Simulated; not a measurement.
# Lattice dynamics of YN (P6_3/mmc)

Wanted: phonon frequencies of YN (P6_3/mmc) and what follows from them.

Program: an electronic-structure code. Level of theory: DFT PBEsol, scalar-relativistic, plane waves, PseudoDojo norm-conserving pseudopotentials. Results are calculated unless marked as measured.

## 1. Starting point

It takes space group P6_3/mmc (No. 194, hexagonal). The conventional cell has a = 4.040 Å, b = 4.040 Å, c = 4.930 Å, α = 90.00°, β = 90.00°, γ = 120.00°. Nearest to Y lie 5 N at 2.33 to 2.46 Å. Nearest to N lie 5 Y at 2.33 to 2.46 Å. Farther neighbours and most contacts between anions are not listed.

Coordinates:

```xyz
4
Lattice="4.0399 0.0000 0.0000 -2.0199 3.4986 0.0000 0.0000 0.0000 4.9298" Properties=species:S:1:pos:R:3 pbc="T T T"
Y     0.0000    2.3324    3.6974
Y     2.0199    1.1662    1.2325
N     0.0000    2.3324    1.2325
N     2.0199    1.1662    3.6974
```

## 2. Relaxation

The cell and atoms are relaxed, since residual forces and stress would shift the frequencies.

input.yaml reads:

```yaml
crystal:
  lattice:
    - [4.0398704122, 0.0, 0.0]
    - [-2.0199352061, 3.498630405, 0.0]
    - [0.0, 0.0, 4.929834]
  atoms:
    - { symbol: "Y", position: [0.33333333, 0.66666667, 0.75] }
    - { symbol: "Y", position: [0.66666667, 0.33333333, 0.25] }
    - { symbol: "N", position: [0.33333333, 0.66666667, 0.25] }
    - { symbol: "N", position: [0.66666667, 0.33333333, 0.75] }
kpoints:
  mp_grid: { grid: [6, 6, 6] }
hamiltonian:
  xc: pbesol
  pseudopotentials: { kind: nc, accuracy: standard }
scf:
  occupations: { method: gaussian, width: 0.02 }
output:
  forces: true
  stress: true
  eigenvalues: true
relax:
  adjacent_minimum: "off"
  f_tol: 0.005
  max_steps: 80
  cell: { stress_tol: 0.05 }
```

Run with:

```console
$ dft run input.yaml --threads 4 --pin off --max-ram 7168MiB --backend cpu --events-out ev --progress --plain --runs-dir out
```

Numbers of over 12 decimals in the logs are rounded to 6 here.

The program printed:

```text
Engine: dft, aarch64-unknown-linux-gnu
Pseudopotentials: kind: nc
Pseudopotential: Y, nc, valence charge 11, recommended cutoff 979.609905 eV (normal), Y.nc.paw (PseudoDojo's, or run here from an input of PseudoDojo's; its table is named by hamiltonian.pseudopotentials.accuracy)
Pseudopotential: N, nc, valence charge 5, recommended cutoff 1142.878222 eV (normal), N.nc.paw (PseudoDojo's, or run here from an input of PseudoDojo's; its table is named by hamiltonian.pseudopotentials.accuracy)
Functional definition: PBEsol
  exchange = pbesol_x
  correlation = pbesol_c
Crystal: 4 atoms, lattice volume = 69.678 Å³
Basis set: ecut = 1142.878222 eV, 6099 PW (Γ), exchange–correlation on 90×90×120 points (8 copies of the dense FFT grid, shifted against one another)
Bands: 20, of which v1, the nominal top of the filled ones, is band 16 counted from 1 (15 counted from 0)
Symmetry: 24 space group operations
Space group: P63/mmc (ITA 194), of the structure as read, at distance tolerance 4.1e-5 Å
k-points: 28 of 216
Non-local potential: Y, projectors of the file, l = 0: 2, l = 1: 2, l = 2: 2
Non-local potential: N, projectors of the file, l = 0: 2, l = 1: 2
Initial density: superposition of atomic densities (chi_scale 0.1, normalization cell, long waves kept (reshape's long-wave potential 0.00 eV rms))
Initial wavefunctions: pseudopotential atomic-orbital guess
Functional: x = pbesol(κ = 0.804, μ = 0.123457), c = pbesol(β = 0.046)
SCF iter   1: F=—  HF=-2789.792360 eV  |F-HF|=—  |Δ(HF+E_count)|=         —  Δρ=5.53e-2  dr2=3.76e0  ethr=3.10e-3  ⟨swp⟩=6.0  Hψ=2674  notcnv=0
preconditioner: auto → Resta (q_TF=auto, 2.396 Å⁻¹)  ε∞=3.3  [insulator: Δε(μ)=1.633 eV  Ē_g=15.662 eV  σ=0.020 eV  W_gap=1.00  n_scr=20 (ndim 8)  ℏωp=23.5 eV  f_vac=0.000  D(μ)=0.00/eV (n_scr^D=0)  ε∞_Penn≈3.3]
SCF iter   2: F=—  HF=-2789.040119 eV  |F-HF|=—  |Δ(HF+E_count)|=   7.52e-1  Δρ=3.54e-2  dr2=6.95e-1  ethr=3.10e-3  ⟨swp⟩=3.0  Hψ=1196  notcnv=0
SCF iter   3: F=—  HF=-2788.912712 eV  |F-HF|=—  |Δ(HF+E_count)|=   1.27e-1  Δρ=1.44e-2  dr2=2.59e-1  ethr=2.17e-3  ⟨swp⟩=2.6  Hψ=871  notcnv=0
SCF iter   4: F=—  HF=-2788.854743 eV  |F-HF|=—  |Δ(HF+E_count)|=   5.80e-2  Δρ=2.41e-3  dr2=3.04e-3  ethr=8.08e-4  ⟨swp⟩=3.3  Hψ=947  notcnv=0
SCF iter   5: F=—  HF=-2788.856166 eV  |F-HF|=—  |Δ(HF+E_count)|=   1.42e-3  Δρ=4.47e-4  dr2=9.38e-5  ethr=9.51e-6  ⟨swp⟩=2.0  Hψ=1144  notcnv=0
SCF iter   6: F=—  HF=-2788.856167 eV  |F-HF|=—  |Δ(HF+E_count)|=   1.37e-6  Δρ=5.86e-5  dr2=2.08e-6  ethr=2.93e-7  ⟨swp⟩=2.4  Hψ=825  notcnv=0
SCF iter   7: F=-2788.856171 eV  HF=-2788.856170 eV  |F-HF|=7.63e-8  |Δ(HF+E_count)|=   2.97e-6  Δρ=1.01e-5  dr2=3.85e-8  ethr=3.13e-10  ⟨swp⟩=5.7  Hψ=3338  notcnv=0
SCF 1 converged in 7 iterations: F = -2788.856171 eV  dr2 = 3.85e-8
relax step   1: F+E_penalty+E_count = -2788.85617053 eV  Δ(F+E_penalty+E_count) = +0.000e0 eV  max|allowed force component| = 8.882e-16 eV/Å  Δτ_max = 0.0000 Å  P = -4.910 GPa  Ω = 69.678 Å³  (7 SCF iters, dr2 threshold 1.00e-7 eV, accepted)
Crystal: 4 atoms, lattice volume = 64.782 Å³
Basis set: ecut = 1142.878222 eV, 5643 PW (Γ), exchange–correlation on 90×90×120 points (8 copies of the dense FFT grid, shifted against one another)
Initial density: handed on by an earlier stage of this run
Initial wavefunctions: those handed on with the density
iter 1 solved again at ethr=2.77e-4 eV; its pass at ethr=3.10e-3 eV (dr2=8.85e-2 eV) is discarded
SCF iter   1: F=—  HF=-2788.878989 eV  |F-HF|=—  |Δ(HF+E_count)|=         —  Δρ=1.06e-2  dr2=8.98e-2  ethr=2.77e-4  ⟨swp⟩=1.0  Hψ=3838  notcnv=0
preconditioner: auto → Resta (q_TF=auto, 2.426 Å⁻¹)  ε∞=3.5  [insulator: Δε(μ)=0.715 eV  Ē_g=15.355 eV  σ=0.020 eV  W_gap=1.00  n_scr=20 (ndim 8)  ℏωp=24.4 eV  f_vac=0.000  D(μ)=0.00/eV (n_scr^D=0)  ε∞_Penn≈3.5]
SCF iter   2: F=—  HF=-2788.861444 eV  |F-HF|=—  |Δ(HF+E_count)|=   1.75e-2  Δρ=3.84e-3  dr2=1.00e-2  ethr=2.77e-4  ⟨swp⟩=2.4  Hψ=894  notcnv=0
SCF iter   3: F=—  HF=-2788.859600 eV  |F-HF|=—  |Δ(HF+E_count)|=   1.84e-3  Δρ=1.61e-3  dr2=2.94e-3  ethr=3.13e-5  ⟨swp⟩=2.2  Hψ=858  notcnv=0
SCF iter   4: F=—  HF=-2788.859029 eV  |F-HF|=—  |Δ(HF+E_count)|=   5.71e-4  Δρ=3.47e-4  dr2=1.49e-4  ethr=9.18e-6  ⟨swp⟩=2.4  Hψ=958  notcnv=0
SCF iter   5: F=—  HF=-2788.858961 eV  |F-HF|=—  |Δ(HF+E_count)|=   6.83e-5  Δρ=5.78e-5  dr2=3.97e-6  ethr=4.65e-7  ⟨swp⟩=2.0  Hψ=845  notcnv=0
SCF iter   6: F=-2788.858962 eV  HF=-2788.858962 eV  |F-HF|=4.37e-8  |Δ(HF+E_count)|=   8.02e-7  Δρ=1.02e-5  dr2=6.22e-8  ethr=1.25e-9  ⟨swp⟩=8.5  Hψ=3285  notcnv=0
SCF 2 converged in 6 iterations: F = -2788.858962 eV  dr2 = 6.22e-8
relax step   2: F+E_penalty+E_count = -2788.85896166 eV  Δ(F+E_penalty+E_count) = -2.791e-3 eV  max|allowed force component| = 5.921e-16 eV/Å  Δτ_max = 0.0000 Å  P = +5.278 GPa  Ω = 64.782 Å³  energy of the carried Pulay correction = +2.780e-4 eV  (6 SCF iters, dr2 threshold 4.00e-7 eV, accepted)
Crystal: 4 atoms, lattice volume = 67.233 Å³
Basis set: ecut = 1142.878222 eV, 5823 PW (Γ), exchange–correlation on 90×90×120 points (8 copies of the dense FFT grid, shifted against one another)
iter 1 solved again at ethr=8.47e-5 eV; its pass at ethr=3.10e-3 eV (dr2=2.71e-2 eV) is discarded
SCF iter   1: F=—  HF=-2788.903444 eV  |F-HF|=—  |Δ(HF+E_count)|=         —  Δρ=5.71e-3  dr2=2.74e-2  ethr=8.47e-5  ⟨swp⟩=1.5  Hψ=3825  notcnv=0
preconditioner: auto → Resta (q_TF=auto, 2.411 Å⁻¹)  ε∞=3.5  [insulator: Δε(μ)=0.522 eV  Ē_g=15.208 eV  σ=0.020 eV  W_gap=1.00  n_scr=20 (ndim 8)  ℏωp=24.0 eV  f_vac=0.001  D(μ)=0.00/eV (n_scr^D=0)  ε∞_Penn≈3.5]
SCF iter   2: F=—  HF=-2788.898333 eV  |F-HF|=—  |Δ(HF+E_count)|=   5.11e-3  Δρ=2.17e-3  dr2=3.28e-3  ethr=8.47e-5  ⟨swp⟩=2.4  Hψ=893  notcnv=0
SCF iter   3: F=—  HF=-2788.897733 eV  |F-HF|=—  |Δ(HF+E_count)|=   6.00e-4  Δρ=8.90e-4  dr2=9.16e-4  ethr=1.03e-5  ⟨swp⟩=2.0  Hψ=739  notcnv=0
SCF iter   4: F=—  HF=-2788.897567 eV  |F-HF|=—  |Δ(HF+E_count)|=   1.66e-4  Δρ=1.88e-4  dr2=4.60e-5  ethr=2.86e-6  ⟨swp⟩=2.3  Hψ=961  notcnv=0
SCF iter   5: F=—  HF=-2788.897497 eV  |F-HF|=—  |Δ(HF+E_count)|=   6.96e-5  Δρ=3.20e-5  dr2=1.20e-6  ethr=1.44e-7  ⟨swp⟩=2.2  Hψ=741  notcnv=0
SCF iter   6: F=-2788.897498 eV  HF=-2788.897498 eV  |F-HF|=1.49e-8  |Δ(HF+E_count)|=   3.14e-7  Δρ=6.75e-6  dr2=2.58e-8  ethr=1.25e-9  ⟨swp⟩=7.2  Hψ=3034  notcnv=0
SCF 3 converged in 6 iterations: F = -2788.897498 eV  dr2 = 2.58e-8
relax step   3: F+E_penalty+E_count = -2788.89749767 eV  Δ(F+E_penalty+E_count) = -3.854e-2 eV  max|allowed force component| = 7.957e-16 eV/Å  Δτ_max = 0.0000 Å  P = -0.330 GPa  Ω = 67.233 Å³  energy of the carried Pulay correction = +1.363e-4 eV  (6 SCF iters, dr2 threshold 4.00e-7 eV, accepted)
[...]
relax step   4: F+E_penalty+E_count = -2788.89769100 eV  Δ(F+E_penalty+E_count) = -1.933e-4 eV  max|allowed force component| = 7.401e-16 eV/Å  Δτ_max = 0.0000 Å  P = -0.032 GPa  Ω = 67.086 Å³  energy of the carried Pulay correction = +1.446e-4 eV  (4 SCF iters, dr2 threshold 3.89e-7 eV, accepted)
[...]
relax step   5: F+E_penalty+E_count = -2788.89770697 eV  Δ(F+E_penalty+E_count) = -1.596e-5 eV  max|allowed force component| = 6.291e-16 eV/Å  Δτ_max = 0.0000 Å  P = +0.001 GPa  Ω = 67.067 Å³  energy of the carried Pulay correction = +1.457e-4 eV  (4 SCF iters, dr2 threshold 1.53e-8 eV, accepted)
Basis set: ecut = 1142.878222 eV, 5823 PW (Γ), exchange–correlation on 90×90×108 points (8 copies of the dense FFT grid, shifted against one another)
Initial wavefunctions: pseudopotential atomic-orbital guess (no wavefunctions were taken with the density)
iter 1 solved again at ethr=4.85e-8 eV; its pass at ethr=3.10e-3 eV (dr2=1.55e-5 eV) is discarded
SCF iter   1: F=—  HF=-2788.897578 eV  |F-HF|=—  |Δ(HF+E_count)|=         —  Δρ=1.87e-5  dr2=1.54e-8  ethr=4.85e-8  ⟨swp⟩=4.7  Hψ=4993  notcnv=0
SCF iter   2: F=—  HF=-2788.897591 eV  |F-HF|=—  |Δ(HF+E_count)|=   1.28e-5  Δρ=9.82e-6  dr2=6.29e-9  ethr=4.81e-11  ⟨swp⟩=2.5  Hψ=1045  notcnv=0
SCF iter   3: F=—  HF=-2788.897591 eV  |F-HF|=—  |Δ(HF+E_count)|=   2.73e-8  Δρ=2.64e-6  dr2=3.09e-9  ethr=1.97e-11  ⟨swp⟩=2.0  Hψ=784  notcnv=0
SCF iter   4: F=—  HF=-2788.897591 eV  |F-HF|=—  |Δ(HF+E_count)|=  4.41e-10  Δρ=6.24e-7  dr2=1.13e-10  ethr=9.66e-12  ⟨swp⟩=2.0  Hψ=721  notcnv=0
SCF iter   5: F=—  HF=-2788.897591 eV  |F-HF|=—  |Δ(HF+E_count)|=  1.15e-10  Δρ=2.66e-7  dr2=5.78e-11  ethr=1.00e-12  ⟨swp⟩=5.8  Hψ=2360  notcnv=0
SCF iter   6: F=-2788.897591 eV  HF=-2788.897591 eV  |F-HF|=5.00e-12  |Δ(HF+E_count)|=  1.05e-11  Δρ=8.25e-8  dr2=5.36e-12  ethr=1.00e-12  ⟨swp⟩=4.9  Hψ=1860  notcnv=0
SCF 6 converged in 6 iterations: F = -2788.897591 eV  dr2 = 5.36e-12
relax step   6: F+E_penalty+E_count = -2788.89759124 eV  Δ(F+E_penalty+E_count) = +1.157e-4 eV  max|allowed force component| = 5.736e-16 eV/Å  Δτ_max = 0.0000 Å  P = -0.002 GPa  Ω = 67.067 Å³  stress off target by 5.72e-3 GPa  SCF on the basis re-selected at this cell (its energy is not comparable with the rows above)  (6 SCF iters)
basis re-selected at this cell: Δ(F+E_penalty+E_count) = +1.157e-4 eV, ΔP = -0.003 GPa vs the last step (what re-selecting the basis moved, of the pressure what is left beyond the Pulay correction that the steps carried, after the strain that the cell walked since its last selection, with what the two solves' SCF thresholds leave and, on support functions, any second-order correction that the steps lacked; it is no measure of the basis error at this ecutwfc). The dense FFT grid was sized anew with the basis: this SCF ran on 45×45×54 points, the steps before it on 45×45×60, so part of this shift can come from that change (see relax.cell in the input reference). [rest of the remark cut]
SCF converged after 6 iterations
Free energy (F): -2788.897591 eV
Harris-Foulkes:  -2788.897591 eV  (|F-HF|=5.00e-12)
Internal energy: -2788.897591 eV  (E = F + TS)
E sigma→0 (E₀):  -2788.897591 eV
Fermi energy:    10.376126 eV
--- Per-component energies (eV) ---
  E_band       = -159.184568
  E_kinetic    = 1010.243723
  E_local      = -1725.807546  (includes V_loc(G=0)·N_el)
  E_nonlocal   = 179.582912
  E_hartree    = 473.328520
  E_xc         = -597.850086
  E_vxc        = -569.860667  (∫ρ·V_xc dr)
  E_ewald      = -2128.395114
  E_smearing   = -0.000000  (= −TS)
  E_closure    = 0.000000  (closes the sum)
  Σ components = -2788.897591   (vs F -2788.897591, Δ=0.00e0)
--- Forces (eV/Å), atoms counted from 1 ---
  atom   1  Y      0.00000000    -0.00000000     0.00000000
  atom   2  Y      0.00000000     0.00000000     0.00000000
  atom   3  N     -0.00000000    -0.00000000     0.00000000
  atom   4  N     -0.00000000     0.00000000     0.00000000
  max |Σ_I F_I| component: 1.85e-16 eV/Å
--- Stress (GPa, compression-positive) ---
       -0.005211      -0.000000       0.000000
       -0.000000      -0.005211       0.000000
        0.000000       0.000000       0.005725
  P = ⅓ Tr σ = -0.0016 GPa (-0.016 kbar)
--- Band table (eV; the first three rows and the last of 28) ---
  k-point 0: bands = [... 12 lower, 8.0322, 8.0322, 8.8256, 10.0699, 11.9477, 13.0884, 13.0884, 15.2708]
  k-point 1: bands = [... 12 lower, 7.9517, 7.9517, 8.4620, 9.2599, 12.1900, 13.4757, 13.4757, 15.7661]
  k-point 2: bands = [... 12 lower, 7.7797, 7.7797, 7.7911, 8.0855, 12.7096, 14.4792, 14.4792, 14.5411]
  k-point 27: bands = [... 12 lower, 8.3671, 8.3671, 8.6700, 8.6700, 12.3680, 12.3680, 15.0621, 15.0621]
--- Relaxed structure (5 steps of the walk, 5 accepted, 1 SCFs on fresh bases) ---
  F+E_penalty+E_count = -2788.89759124 eV   max|allowed force component| = 5.736e-16 eV/Å   (the final SCF, on the basis selected at the relaxed cell)
  cell:  # Å, volume = 67.0668 Å³
    - [3.989613, 0.0, 0.0]
    - [-1.994806, 3.455106, 0.0]
    - [0.0, 0.0, 4.865369]
  atoms:
    - { symbol: Y, position: [0.333333, 0.666667, 0.750000] }
    - { symbol: Y, position: [0.666667, 0.333333, 0.25] }
    - { symbol: N, position: [0.333333, 0.666667, 0.25] }
    - { symbol: N, position: [0.666667, 0.333333, 0.750000] }
```

Elapsed: 74 s, on 4 threads of Arm Neoverse N1, shared host; peak memory 0.56 GiB.

The steps of the relaxation:

```
step  energy less that of the first step (eV)  largest force component (eV/Å)  pressure (GPa)  volume (Å³)
   1                                   0.0000                          0.0000           -4.91        69.68
   2                                  -0.0028                          0.0000            5.28        64.78
   3                                  -0.0413                          0.0000           -0.33        67.23
   4                                  -0.0415                          0.0000           -0.03        67.09
   5                                  -0.0415                          0.0000            0.00        67.07
  6*                                  -0.0414                          0.0000            0.00        67.07
```

Relaxation steps marked * repeat the geometry before them on a plane-wave basis chosen anew for their cell, so energy and pressure can jump there.

Forces are held to the 24 operations that the run works with; a distortion that breaks them can't arise in this run.

```
conventional cell, symmetrised  before  after  change
                         a (Å)   4.040  3.990  -1.2 %
                         b (Å)   4.040  3.990  -1.2 %
                         c (Å)   4.930  4.865  -1.3 %
              volume (Å³/atom)   17.42  16.77  -3.7 %
```

Final coordinates:

```cif
data_structure
_symmetry_space_group_name_H-M 'P 1'
_symmetry_Int_Tables_number 1
_cell_length_a 3.9896
_cell_length_b 3.9896
_cell_length_c 4.8654
_cell_angle_alpha 90.000
_cell_angle_beta 90.000
_cell_angle_gamma 120.000
_cell_volume 67.07
loop_
_atom_site_label
_atom_site_type_symbol
_atom_site_fract_x
_atom_site_fract_y
_atom_site_fract_z
_atom_site_occupancy
Y1 Y 0.33333 0.66667 0.75000 1
Y2 Y 0.66667 0.33333 0.25000 1
N3 N 0.33333 0.66667 0.25000 1
N4 N 0.66667 0.33333 0.75000 1
```

Numbers from this step:

| Quantity | Value |
| --- | --- |
| pressure | -0.001566 GPa |
| gap on the k-mesh | 0.6128 eV |
| volume per atom | 16.77 Å³ |
| direct gap on mesh | 0.8655 eV |

In this step the volume went from 17.42 to 16.77 Å³/atom.

## 3. Tight relaxation

Phonons need a cell at rest on their own settings, so the relaxation is repeated with tight tolerances on forces and stress on the k mesh and occupations of the first response run.

input.yaml, the sections that differ from step 2:

```yaml
crystal:
  lattice:
    - [3.9896128847, 0.0, 0.0]
    - [-1.9948064423, 3.4551061094, 0.0]
    - [0.0, 0.0, 4.8653687482]
  atoms:
    - { symbol: "Y", position: [0.3333333333, 0.6666666667, 0.75] }
    - { symbol: "Y", position: [0.6666666667, 0.3333333333, 0.25] }
    - { symbol: "N", position: [0.3333333333, 0.6666666667, 0.25] }
    - { symbol: "N", position: [0.6666666667, 0.3333333333, 0.75] }
scf:
  occupations: { method: fixed }
relax:
  adjacent_minimum: "off"
  f_tol: 0.001
  max_steps: 60
  cell: { stress_tol: 0.01 }
# kpoints, hamiltonian, output: as in step 2
```

The program printed:

```text
[...]
Crystal: 4 atoms, lattice volume = 67.067 Å³
Basis set: ecut = 1142.878222 eV, 5823 PW (Γ), exchange–correlation on 90×90×108 points (8 copies of the dense FFT grid, shifted against one another)
Bands: 20, of which v1, the nominal top of the filled ones, is band 16 counted from 1 (15 counted from 0)
Symmetry: 24 space group operations
[...]
k-points: 28 of 216
[...]
--- Relaxed structure (1 steps of the walk, 1 accepted, 1 SCFs on fresh bases) ---
[...]
cell:  # Å, volume = 67.0668 Å³
    - [3.989613, -2.8867482771212454e-11, 0.0]
    - [-1.994806, 3.455106, 0.0]
    - [0.0, 0.0, 4.8653687482]
  atoms:
    - { symbol: Y, position: [0.333333, 0.666667, 0.75] }
    - { symbol: Y, position: [0.666667, 0.333333, 0.25] }
    - { symbol: N, position: [0.333333, 0.666667, 0.25] }
    - { symbol: N, position: [0.666667, 0.333333, 0.75] }
[key lines of the parts left out:]
SCF converged after 7 iterations
Free energy (F): -2788.897591 eV
Fermi energy:    10.069929 eV
P = ⅓ Tr σ = -0.0016 GPa (-0.016 kbar)
```

Elapsed: 25 s, on 4 threads; peak memory 0.54 GiB.

Little changed from the start: no atom moved by 0.005 Å and no cell edge by 0.1 %.

This step gave:

* pressure: -0.001562 GPa

The forces vanish by symmetry and the pressure is -0.002 GPa, within the tolerances set. The cell now holds 16.77 Å³/atom.

[end of part 1 of 2]

[Logs are printed without paths, hosts, clocks, repeated set-up lines and the standing remarks that a program may print on its own settings, such as how far it seeks lower states.]

[Hosts, paths, dates, database ids (printed as entryN), source tags and the programs' standing remarks are cut or masked in the printed files.]
